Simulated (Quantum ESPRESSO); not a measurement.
# GaSb (F-43m): zone-centre phonons

Which modes does GaSb (F-43m) have at the zone centre?

Method: DFT LDA, scalar-relativistic, plane waves, GBRV ultrasoft pseudopotentials, in Quantum ESPRESSO 7.5.

Most raw output is cut from this account.

The database entry behind the starting cell differs from later determinations by our own check (about 0.4 % long), so it need not match the best structure at ambient conditions.

## (1) Set-up

The structure is cubic, space group F-43m (No. 216). The conventional cell has a = 6.118 Å, b = 6.118 Å, c = 6.118 Å, α = 90.00°, β = 90.00°, γ = 90.00°. Nearest to Ga lie 4 Sb at 2.65 Å. Sb has 4 Ga at 2.65 Å nearest. Farther neighbours are not listed.

## (2) A first look

Before anything dear is run, a loose run with smearing shows whether this is a metal and how far the cell is from rest.

probe.in

```
&control
   calculation = 'scf'
   prefix = 'x'
   outdir = './tmp'
   pseudo_dir = './pseudo'
   tprnfor = .true.
   tstress = .true.
   verbosity = 'high'
/
&system
   ibrav = 2
   celldm(1) = 11.56134443
   nat = 2
   ntyp = 2
   ecutwfc = 50.0
   ecutrho = 400.0
   occupations = 'smearing'
   smearing = 'gaussian'
   degauss = 0.01
/
&electrons
   conv_thr = 1.0d-07
   mixing_beta = 0.7
   electron_maxstep = 100
/
ATOMIC_SPECIES
 Ga     69.7230  Ga.upf
 Sb    121.7600  Sb.upf
ATOMIC_POSITIONS crystal
 Ga     0.000000000   0.000000000   0.000000000
 Sb     0.250000000   0.250000000   0.250000000
K_POINTS automatic
 6 6 6 1 1 1
```

Command:

```console
OMP_NUM_THREADS=1 mpirun -n 4 pw.x -nk 4 -in probe.in > probe.out
```

Run time: 8.7 s. Hardware: 4 MPI ranks of Arm Neoverse V2, shared host; 35 s of CPU time.

Numbers from this step:

- volume per atom: 28.62 Å³
- pressure: -1.869 GPa
- gap on the k-mesh: 0.4567 eV

A gap of 0.46 eV opens on this mesh, so the crystal is taken as an insulator; the start stands at -1.9 GPa.

## (3) Relaxation

The relaxation runs at a cutoff a fifth above that of the response, since stress converges more slowly with the basis than frequencies do. Forces and stress are brought to rest with tight thresholds.

relax.in

```
&control
   calculation = 'vc-relax'
   prefix = 'x'
   outdir = './tmp'
   pseudo_dir = './pseudo'
   tprnfor = .true.
   tstress = .true.
   forc_conv_thr = 2.0d-05
   etot_conv_thr = 1.0d-07
   nstep = 40
/
&system
   ibrav = 2
   celldm(1) = 11.56134443
   nat = 2
   ntyp = 2
   ecutwfc = 60
   ecutrho = 480.0
   occupations = 'fixed'
   nbnd = 19
/
&electrons
   conv_thr = 1.0d-11
   mixing_beta = 0.7
   electron_maxstep = 100
/
&ions
/
&cell
   press_conv_thr = 0.2
/
ATOMIC_SPECIES
 Ga     69.7230  Ga.upf
 Sb    121.7600  Sb.upf
ATOMIC_POSITIONS crystal
 Ga     0.000000000   0.000000000   0.000000000
 Sb     0.250000000   0.250000000   0.250000000
K_POINTS automatic
 10 10 10 1 1 1
```

Command:

```console
OMP_NUM_THREADS=1 mpirun -n 4 pw.x -nk 4 -in relax.in > relax.out
```

The job ended after 3.9 min (4 MPI ranks; 15 min of CPU time).

The steps of the relaxation:

| step | energy less that of the first step (eV) | largest force (eV/Å) | pressure (GPa) | volume (Å³) |
| --- | --- | --- | --- | --- |
| 1 | 0.0000 | 0.0000 | -1.78 | 57.25 |
| 2 | -0.0049 | 0.0000 | -1.34 | 56.73 |
| 3 | -0.0097 | 0.0000 | -0.65 | 55.96 |
| 4 | -0.0110 | 0.0000 | 0.04 | 55.25 |
| 5 | -0.0110 | 0.0000 | 0.00 | 55.29 |
| 6 | -0.0110 | 0.0000 | 0.00 | 55.29 |
| 7 | -0.0097 | 0.0000 | 0.03 | 55.29 |

| conventional cell, symmetrised | before | after | change |
| --- | --- | --- | --- |
| a (Å) | 6.118 | 6.047 | -1.2 % |
| b (Å) | 6.118 | 6.047 | -1.2 % |
| c (Å) | 6.118 | 6.047 | -1.2 % |
| volume (Å³/atom) | 28.62 | 27.64 | -3.4 % |

Final coordinates:

```cif
data_structure
_symmetry_space_group_name_H-M 'P 1'
_symmetry_Int_Tables_number 1
_cell_length_a 4.2761
_cell_length_b 4.2761
_cell_length_c 4.2761
_cell_angle_alpha 60.000
_cell_angle_beta 60.000
_cell_angle_gamma 60.000
_cell_volume 55.29
loop_
_atom_site_label
_atom_site_type_symbol
_atom_site_fract_x
_atom_site_fract_y
_atom_site_fract_z
_atom_site_occupancy
Ga1 Ga 0.00000 0.00000 0.00000 1
Sb2 Sb 0.25000 0.25000 0.25000 1
```

The last row of the table of steps is pw.x's closing run on a basis chosen anew for the final cell, so its energy can jump.

Numbers from this step:

```yaml
volume_per_atom: 27.64 Å³
pressure: 0.031 GPa
gap_on_the_k_mesh: 0.4272 eV
```

The volume changes by -3.4 % from the cell with which this run began.

## (4) Self-consistent run for the response

Perturbation theory inherits every error of the wavefunctions, so the threshold is set near the limit of the arithmetic. With a gap, occupations are fixed, which also allows the response to an electric field.

scf.in

```
&control
   calculation = 'scf'
   prefix = 'x'
   outdir = './tmp'
   pseudo_dir = './pseudo'
   tprnfor = .true.
   tstress = .true.
/
&system
   ibrav = 2
   celldm(1) = 11.4277232
   nat = 2
   ntyp = 2
   ecutwfc = 50.0
   ecutrho = 400.0
   occupations = 'fixed'
   nbnd = 19
/
&electrons
   conv_thr = 1.0d-12
   mixing_beta = 0.7
   electron_maxstep = 100
/
ATOMIC_SPECIES
 Ga     69.7230  Ga.upf
 Sb    121.7600  Sb.upf
ATOMIC_POSITIONS crystal
 Ga     0.000000000   0.000000000   0.000000000
 Sb     0.250000000   0.250000000   0.250000000
K_POINTS automatic
 8 8 8 1 1 1
```

Command:

```console
OMP_NUM_THREADS=1 mpirun -n 4 pw.x -nk 4 -in scf.in > scf.out
```

Run time: 24 s. Hardware: 4 MPI ranks; 96 s of CPU time.

Read from the output:

| Quantity | Value |
| --- | --- |
| pressure | -0.072 GPa |
| gap on the k-mesh | 0.4638 eV |

The cell stands at -0.072 GPa, close enough for phonons.

## (5) Linear response at Γ

At q = 0 one unit cell holds all displacements; symmetry groups them into irreducible representations that are solved one by one. The response to a field gives ε∞ and the Born charges, which polar modes need.

ph.in

```
phonons
&inputph
   prefix = 'x'
   outdir = './tmp'
   fildyn = 'g.dyn'
   tr2_ph = 1.0d-18
   epsil = .true.
/
0.000000000000 0.000000000000 0.000000000000
```

Command:

```console
OMP_NUM_THREADS=1 mpirun -n 4 ph.x -nk 4 -in ph.in > ph.out
```

Run time: 8.4 min. Hardware: 4 MPI ranks; 34 min of CPU time.

Numbers from this step:

* miss of the charge sum rule: 0.01273 e
* largest acoustic frequency at the zone centre before the sum rule: -7.46 cm⁻¹
* highest optical zone-centre mode (no LO-TO term): 226.6 cm⁻¹
* lowest optical zone-centre mode: 226.6 cm⁻¹
* mean high-frequency dielectric constant: 19.05
* largest Born charge in size (third of the trace): 1.681 e

Born charge (rows field, columns displacement), before the sum rule (e), principal values of the symmetric part by kind of site:

| atom | atoms with these values | low | middle | high | mean |
| --- | --- | --- | --- | --- | --- |
| Ga1 | 1 | 1.67 | 1.67 | 1.67 | 1.67 |
| Sb2 | 1 | -1.68 | -1.68 | -1.68 | -1.68 |

In full for Ga1:

```
1.67 0.00 0.00
0.00 1.67 0.00
0.00 0.00 1.67
```

High-frequency dielectric tensor:

```
19.05  0.00  0.00
 0.00 19.05  0.00
 0.00  0.00 19.05
```

The acoustic modes at Γ come out as far as 7.5 cm⁻¹ from zero, where they should vanish, a small numerical error; the Born charges miss their sum rule by 0.013 e, which is good.

## (6) Modes with the sum rule

A rigid shift of the crystal must cost nothing, but grids and finite bases break this; the acoustic sum rule is imposed before the matrix is diagonalised again. With Born charges the intensities follow, and the static dielectric tensor.

dynmat.in

```
&input
   fildyn = 'g.dyn'
   asr = 'simple'
   fileig = 'dynmat.eig'
   lperm = .true.
/
```

Command:

```console
dynmat.x -in dynmat.in > dynmat.out
```

Elapsed: 0.47 s, on 1 thread.

Read from the output:

* highest optical zone-centre mode (no LO-TO term): 226.7 cm⁻¹
* lowest optical zone-centre mode: 226.7 cm⁻¹
* mean static dielectric constant: 20.15

Unit eigenvectors of the mass-weighted matrix after the sum rule; no LO-TO term. Modes at Γ, with each element's share of the kinetic energy:

| mode | frequency (cm⁻¹) | symmetry | Ga % | Sb % |
| --- | --- | --- | --- | --- |
| 1 | 0.0 | acoustic | 36 | 64 |
| 2 | 0.0 | acoustic | 36 | 64 |
| 3 | 0.0 | acoustic | 36 | 64 |
| 4 | 226.7 | T2 | 64 | 36 |
| 5 | 226.7 | T2 | 64 | 36 |
| 6 | 226.7 | T2 | 64 | 36 |

Displacements in mode 4 (226.7 cm⁻¹), the largest set to 1:
```
Ga1  0.00  0.00  1.00
Sb2  0.00  0.00 -0.57
```

Degenerate modes summed, no LO-TO term. Infrared lines, with heights relative to the strongest:

| position (cm⁻¹) | lines merged | label | IR intensity, relative |
| --- | --- | --- | --- |
| 227 | 3 | T2 | 100 |

Static dielectric tensor (ions relaxed, fixed cell):

```
20.15  0.00  0.00
 0.00 20.15  0.00
 0.00  0.00 20.15
```

The rule moves no optical mode by more than 0.2 cm⁻¹.

## (7) The LO-TO splitting (1 0 0)

A longitudinal polar mode sets up a macroscopic field that stiffens it; the term hangs on the direction from which q goes to zero.

dynmat.in

```
&input
   fildyn = 'g.dyn'
   asr = 'simple'
   fileig = 'dynmat.eig'
   q(1) = 1.0
   q(2) = 0.0
   q(3) = 0.0
/
```

Command:

```console
dynmat.x -in dynmat.in > dynmat.out
```

Elapsed: 0.47 s, on 1 thread.

Numbers from this step:

- highest mode moved by the LO-TO term: 233.1 cm⁻¹

Zone-centre frequencies as printed; negative means imaginary. Modes:

| mode | frequency (cm⁻¹) |
| --- | --- |
| 1 | 0 |
| 2 | 0 |
| 3 | 0 |
| 4 | 226.7 |
| 5 | 226.7 |
| 6 | 233.1 |

The field moves one mode, from 227 to 233 cm⁻¹; the others stay.

## (8) Summary of results

| Quantity | Value |
| --- | --- |
| space group after relaxation | F-43m |
| volume per atom | 27.6 Å³ |
| gap on the k-mesh | 0.464 eV |
| highest optical zone-centre mode (no LO-TO term) | 226.7 cm⁻¹ |
| highest mode moved by the LO-TO term | 233.1 cm⁻¹ |
| mean high-frequency dielectric constant | 19.1 |
| largest Born charge in size (third of the trace) | 1.68 e |
| mean static dielectric constant | 20.1 |
| imaginary optical modes at the zone centre (no q mesh in this session) | none |

What this shows: At the LDA level the optical modes of GaSb (F-43m) at the zone centre (no LO-TO term) lie at 227 cm⁻¹. Along the directions run, the highest mode that the macroscopic field moves lies at 233 cm⁻¹. Lattice motion raises the mean dielectric constant from 19.05 to 20.15. The Lyddane-Sachs-Teller relation holds: (ωLO/ωTO)² is 1.06 and ε₀/ε∞ is 1.06. These are harmonic frequencies at zero temperature: anharmonic shifts and linewidths and thermal expansion are left out. Spin-orbit coupling is left out, which can matter for the heavy elements here.

[Host names and launcher messages were left out of these logs when they were recorded.]

[Logs are printed without paths, hosts, clocks, repeated set-up lines and the standing remarks that a program may print on its own settings, such as how far it seeks lower states.]

[Hosts, paths, dates, database ids (printed as entryN), source tags and the programs' standing remarks are cut or masked in the printed files.]
